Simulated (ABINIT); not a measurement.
# Beyond one shot: GaAs (F-43m), part 3 of 3

How far does self-consistency move the gap of GaAs (F-43m)?

ABINIT 10.8.3; PBE and many-body steps on it, plane waves. Known limits of the many-body steps: not at the basis limit; mesh may overstate the screening; screening runs away on this mesh; no spin-orbit coupling; coarse k mesh.

So far. Step 11 (QSGW, cycle 3): Against the cycle before, the gap moves by +0.015 eV.

### Step 14. QSGW, cycle 4

This step: QSGW on PBE, plane waves, norm-conserving pseudopotentials.

run.abi reads:

```
acell 3*1.0 Angstrom
rprim 
  0.000000000000 2.826850000000 2.826850000000
  2.826850000000 0.000000000000 2.826850000000
  2.826850000000 2.826850000000 -0.000000000000
ntypat 2
znucl 31 33
natom 2
typat 1 2
xred 
  0.000000000000 0.000000000000 0.000000000000
  0.250000000000 0.250000000000 0.250000000000
pp_dirpath "pseudos"
pseudos "Ga.upf, As.upf"
ecut 45
ngkpt 4 4 4
nshiftk 1
shiftk 0 0 0
kptopt 1
chksymbreak 0
istwfk *1
occopt 1
irdwfk 1
optdriver 4
nband 95
gwcalctyp 28
ecutsigx 45
symsigma 0
nkptgw 8
kptgw 
  0.0000000000 0.0000000000 0.0000000000
  0.2500000000 0.0000000000 0.0000000000
  0.5000000000 0.0000000000 0.0000000000
  0.2500000000 0.2500000000 0.0000000000
  0.5000000000 0.2500000000 0.0000000000
  -0.2500000000 0.2500000000 0.0000000000
  0.5000000000 0.5000000000 0.0000000000
  -0.2500000000 0.5000000000 0.2500000000
bdgw 
  20 32
  20 32
  20 32
  20 32
  20 32
  20 32
  20 32
  20 32
ecuteps 5
irdscr 1
ppmodel 1
irdqps 1
rhoqpmix 0.3
indata_prefix "in"
outdata_prefix "out"
tmpdata_prefix "tmp"
```

The run is started by

```bash
$ OMP_NUM_THREADS=1 mpirun -n 8 abinit run.abi > log
```

Numbers of over 12 decimals in the logs are rounded to 6 here.

Log:

```text
.Version 10.8.3 of ABINIT. v10.8.2 released Aug 2026.

 Symmetries : space group F-4 3 m (#216); Bravais cF (face-center cubic)
[... echo of the input left out ...]
== DATASET  1 ==================================================================
-   mpi_nproc: 8, omp_nthreads: 1 (-1 if OMP is not activated)

--- !DatasetInfo
iteration_state: {dtset: 1, }
dimensions: {natom: 2, nkpt: 8, mband: 95, nsppol: 1, nspinor: 1, nspden: 1, mpw: 4477, }
cutoff_energies: {ecut:  45.0, pawecutdg:  -1.0, }
[...]
.  kptgw no:  3; Maximum DeltaE = (   0.009  -0.012) for band index:  1
[...]
.  kptgw no:  7; Maximum DeltaE = (  -0.009   0.000) for band index:  9
.  kptgw no:  8; Maximum DeltaE = (  -0.003  -0.000) for band index: 13

== END DATASET(S) ==============================================================
================================================================================

 -outvars: echo values of variables after computation  --------
           etotal      0.0000000000E+00
            nband          95
             nkpt           8
          spgroup         216
 [... the other variables as echoed above ...]

 Calculation completed.
```

Wall time 2.7 min (8 MPI ranks of Intel Xeon Platinum 8259CL at 2.50GHz (Skylake/Cascade Lake), shared host); peak memory 2.6 GiB.

This step gave:

| Quantity | Value |
| --- | --- |
| quasiparticle gap on the mesh | 1.335 eV |
| gap of the density functional on the mesh | 0.5078 eV |
| k of the valence top | 0, 0, 0 |
| k of the conduction bottom | 0, 0, 0 |
| least direct quasiparticle gap on the computed points | 1.335 eV |

Against the cycle before, the gap moves by +0.004 eV.

### Step 15. Screening, 4×4×4 mesh, 95 bands, screening to 136.1 eV

This step: RPA screening on PBE, plane waves, norm-conserving pseudopotentials.

run.abi reads:

```
acell 3*1.0 Angstrom
rprim 
  0.000000000000 2.826850000000 2.826850000000
  2.826850000000 0.000000000000 2.826850000000
  2.826850000000 2.826850000000 -0.000000000000
ntypat 2
znucl 31 33
natom 2
typat 1 2
xred 
  0.000000000000 0.000000000000 0.000000000000
  0.250000000000 0.250000000000 0.250000000000
pp_dirpath "pseudos"
pseudos "Ga.upf, As.upf"
ecut 45
ngkpt 4 4 4
nshiftk 1
shiftk 0 0 0
kptopt 1
chksymbreak 0
istwfk *1
occopt 1
irdwfk 1
optdriver 3
nband 95
ecuteps 5
inclvkb 2
awtr 1
symchi 1
gwcalctyp 28
mbpt_sciss 0.762 eV
nqptdm 1
qptdm 
  0 0 0
indata_prefix "in"
outdata_prefix "out"
tmpdata_prefix "tmp"
```

Log:

```text
.Version 10.8.3 of ABINIT. v10.8.2 released Aug 2026.

 Symmetries : space group F-4 3 m (#216); Bravais cF (face-center cubic)
[... echo of the input left out ...]
== DATASET  1 ==================================================================
-   mpi_nproc: 8, omp_nthreads: 1 (-1 if OMP is not activated)

--- !DatasetInfo
iteration_state: {dtset: 1, }
dimensions: {natom: 2, nkpt: 8, mband: 95, nsppol: 1, nspinor: 1, nspden: 1, mpw: 4477, }
cutoff_energies: {ecut:  45.0, pawecutdg:  -1.0, }
[...]
[... chi0 elements left out ...]
 For q-point:  0.000010 0.000020 0.000030
  dielectric constant =  66.8584
  dielectric constant without local fields =  69.6180

  Average fulfillment of the sum rule on Im[epsilon] for q-point    1 :     30.90  [%]
[... wings left out ...]
== END DATASET(S) ==============================================================
================================================================================

 -outvars: echo values of variables after computation  --------
           etotal      0.0000000000E+00
            nband          95
             nkpt           8
          spgroup         216
 [... the other variables as echoed above ...]

 Calculation completed.
```

Wall time 12 s (8 MPI ranks); peak memory 1.6 GiB.

Numbers from this step:

| Item | Value |
| --- | --- |
| ε∞ with local fields, on this mesh, along the program's q direction | 66.86 |
| the same without local fields | 69.62 |
| plasma frequency | 36.65 eV |
| plane waves in the screening matrix | 169 |

This screening uses the functional's bands under a rigid shift, the mean opening of the cycle before.

### Step 16. Screening, 4×4×4 mesh, 95 bands, screening to 136.1 eV

This step: RPA screening on PBE from quasiparticle energies and orbitals, plane waves, norm-conserving pseudopotentials.

Edit run.abi of step 15 so:

```diff
@@ -29,7 +29,13 @@
 symchi 1
+irdqps 1
 gwcalctyp 28
-mbpt_sciss 0.762 eV
-nqptdm 1
+nqptdm 7
 qptdm 
-  0 0 0
+  0.2500000000 0.0000000000 0.0000000000
+  0.5000000000 0.0000000000 0.0000000000
+  0.2500000000 0.2500000000 0.0000000000
+  0.5000000000 0.2500000000 0.0000000000
+  -0.2500000000 0.2500000000 0.0000000000
+  0.5000000000 0.5000000000 0.0000000000
+  -0.2500000000 0.5000000000 0.2500000000
 indata_prefix "in"
```

mrgscr.stdin reads:

```
2
merged
q0_SCR
out_SCR
1
```

The run is started by

```bash
$ OMP_NUM_THREADS=1 mpirun -n 8 abinit run.abi > log; mrgscr < mrgscr.stdin
```

Log:

```text
.Version 10.8.3 of ABINIT. v10.8.2 released Aug 2026.

 Symmetries : space group F-4 3 m (#216); Bravais cF (face-center cubic)
[... echo of the input left out ...]
== DATASET  1 ==================================================================
-   mpi_nproc: 8, omp_nthreads: 1 (-1 if OMP is not activated)

--- !DatasetInfo
iteration_state: {dtset: 1, }
dimensions: {natom: 2, nkpt: 8, mband: 95, nsppol: 1, nspinor: 1, nspden: 1, mpw: 4477, }
cutoff_energies: {ecut:  45.0, pawecutdg:  -1.0, }
[...]
q-point number  1        q = ( 0.250000, 0.000000, 0.000000) [r.l.u.]
--------------------------------------------------------------------------------
[... chi0 elements left out ...]
  Average fulfillment of the sum rule on Im[epsilon] for q-point    2 :     37.60  [%]

--------------------------------------------------------------------------------
  q-point number  2        q = ( 0.500000, 0.000000, 0.000000) [r.l.u.]
--------------------------------------------------------------------------------
[... chi0 elements left out ...]
  Average fulfillment of the sum rule on Im[epsilon] for q-point    3 :     34.61  [%]

 [... 5 further q-points ...]
```

Run time: 35 s. Hardware: 8 MPI ranks; peak memory 1.8 GiB; 4.7 min of CPU time.

Numbers from this step:

```yaml
plasma_frequency: 36.65 eV
plane_waves_in_the_screening_matrix: 169
```

This screening reads the quasiparticle levels of the cycle before.

### Step 17. QSGW, cycle 5

This step: QSGW on PBE, plane waves, norm-conserving pseudopotentials.

Edit run.abi of step 16 so:

```diff
@@ -23,12 +23,10 @@
 irdwfk 1
-optdriver 3
+optdriver 4
 nband 95
-ecuteps 5
-inclvkb 2
-awtr 1
-symchi 1
-irdqps 1
 gwcalctyp 28
-nqptdm 7
-qptdm 
+ecutsigx 45
+symsigma 0
+nkptgw 8
+kptgw 
+  0.0000000000 0.0000000000 0.0000000000
   0.2500000000 0.0000000000 0.0000000000
@@ -40,2 +38,16 @@
   -0.2500000000 0.5000000000 0.2500000000
+bdgw 
+  20 32
+  20 32
+  20 32
+  20 32
+  20 32
+  20 32
+  20 32
+  20 32
+ecuteps 5
+irdscr 1
+ppmodel 1
+irdqps 1
+rhoqpmix 0.3
 indata_prefix "in"
```

The run is started by

```bash
$ OMP_NUM_THREADS=1 mpirun -n 8 abinit run.abi > log
```

Log:

```text
.Version 10.8.3 of ABINIT. v10.8.2 released Aug 2026.

 Symmetries : space group F-4 3 m (#216); Bravais cF (face-center cubic)
[... echo of the input left out ...]
== DATASET  1 ==================================================================
-   mpi_nproc: 8, omp_nthreads: 1 (-1 if OMP is not activated)

--- !DatasetInfo
iteration_state: {dtset: 1, }
dimensions: {natom: 2, nkpt: 8, mband: 95, nsppol: 1, nspinor: 1, nspden: 1, mpw: 4477, }
cutoff_energies: {ecut:  45.0, pawecutdg:  -1.0, }
[...]
.  kptgw no:  3; Maximum DeltaE = (  -0.005   0.001) for band index:  7
[...]
.  kptgw no:  7; Maximum DeltaE = (  -0.005   0.000) for band index:  9
.  kptgw no:  8; Maximum DeltaE = (  -0.003  -0.002) for band index: 13

== END DATASET(S) ==============================================================
================================================================================

 -outvars: echo values of variables after computation  --------
           etotal      0.0000000000E+00
            nband          95
             nkpt           8
          spgroup         216
 [... the other variables as echoed above ...]

 Calculation completed.
```

Wall time 2.9 min (8 MPI ranks); peak memory 2.6 GiB; 24 min of CPU time.

Numbers from this step:

- quasiparticle gap on the mesh: 1.335 eV
- gap of the density functional on the mesh: 0.5078 eV
- k of the valence top: 0, 0, 0
- k of the conduction bottom: 0, 0, 0
- least direct quasiparticle gap on the computed points: 1.335 eV

Against the cycle before, the gap moves by +0.000 eV.

### Step 18. Side by side

Times are wall times on 8 MPI ranks of Intel Xeon Platinum 8259CL at 2.50GHz (Skylake/Cascade Lake), shared host, good to a factor of about two. A run's time includes the screening step that it read.

| run | mesh | bands | screening cutoff (eV) | DFT gap (eV) | gap on the mesh (eV) | direct (eV) | ε∞ used | time |
| --- | --- | --- | --- | --- | --- | --- | --- | --- |
| G0W0 | 4×4×4 | 95 | 136.1 | 0.508 | 1.150 | 1.150 | 140.44 | 64 s |
| QSGW, cycle 1 | 4×4×4 | 95 | 136.1 | 0.508 | 1.297 | 1.297 | 140.44 | 3.6 min |
| QSGW, cycle 2 | 4×4×4 | 95 | 136.1 | 0.508 | 1.316 | 1.316 | 69.35 | 4 min |
| QSGW, cycle 3 | 4×4×4 | 95 | 136.1 | 0.508 | 1.331 | 1.331 | 68.19 | 3.7 min |
| QSGW, cycle 4 | 4×4×4 | 95 | 136.1 | 0.508 | 1.335 | 1.335 | 67.24 | 3.5 min |
| QSGW, cycle 5 | 4×4×4 | 95 | 136.1 | 0.508 | 1.335 | 1.335 | 66.86 | 3.7 min |

### Step 19. Summary of results

```
G0W0          : 1.150 eV
QSGW, cycle 1 : 1.297 eV
QSGW, cycle 2 : 1.316 eV
QSGW, cycle 3 : 1.331 eV
QSGW, cycle 4 : 1.335 eV
QSGW, cycle 5 : 1.335 eV
known limits  : not at the basis limit; mesh may overstate the screening; screening runs away on this mesh; no spin-orbit coupling; coarse k mesh
```

Only the bands that the input lists are updated; the others, empty or deep, keep the functional's energies or take a rigid shift. QSGW ends at 1.33 eV, +0.19 eV from G0W0, after 5 cycles that took 18 min beside the first screening; the last moved the gap by 0.000 eV. Against experiment, by QSGW, cycle 5: the direct gap of 1.33 eV lies −0.18 eV from the measured 1.51 eV (exciton, 77 K, 2020); the direct gap of 1.33 eV lies −0.08 eV from the measured 1.412 ± 0.01 eV (direct, 300 K, 2008); the direct gap of 1.33 eV lies −0.08 eV from the measured 1.418 ± 0.005 eV (direct, 300 K, 2008); the direct gap of 1.33 eV lies −0.08 eV from the measured 1.42 eV (direct, 300 K, 2004). An exciton line or allowed optical edge lies below the quasiparticle gap by the binding energy; a forbidden edge can push the onset above it. These are gaps on the mesh, at modest bands and cutoff. The calculation has static nuclei and no excitons; a measured gap holds zero-point and thermal motion, which mostly lowers it. Bands and cutoff are finite, so the gap is not at the basis limit. The miss can reach some tenths of an eV and take either sign; the mesh is an error of its own. The 4×4×4 mesh is coarse for this cell, which bears on the long-range parts of exchange and screening. For the PBE start: The RPA ε∞ on this mesh reaches over 25; with a narrow direct gap a coarse mesh can overstate it, and the correction is then too small. For the PBE start: On this mesh the RPA ε∞ passes 90, more than nearly any semiconductor shows; a coarse mesh does this where one point with a narrow direct gap carries much weight. The screening is then too strong, and the G0W0 gap should not be taken as the material's. In the updated screening the q = 0 part is built from Kohn-Sham bands under a rigid shift, the other q from the quasiparticle levels. The many-body steps are scalar-relativistic: spin-orbit coupling is not in them.

[Paths, hosts, dates, memory and timing lines, banners, echoed tables and standing remarks are left out of the program output.]

[Logs are printed without paths, hosts, clocks, repeated set-up lines and the standing remarks that a program may print on its own settings, such as how far it seeks lower states.]

[Runs of the session that timed out or met a known fault of the program may be left out.]

[Hosts, paths, dates, database ids (printed as entryN), source tags and the programs' standing remarks are cut or masked in the printed files.]

[G0W0 gaps are taken among the corrected bands and points alone; a level outside them can change the order at an edge.]

[Where the unnamed code stands beside ABINIT at settings called matched, ABINIT's density can come from a denser mesh and the files from another edition; pairs whose starting gaps differed by over 0.03 eV were left out, so agreement reads better than it is.]
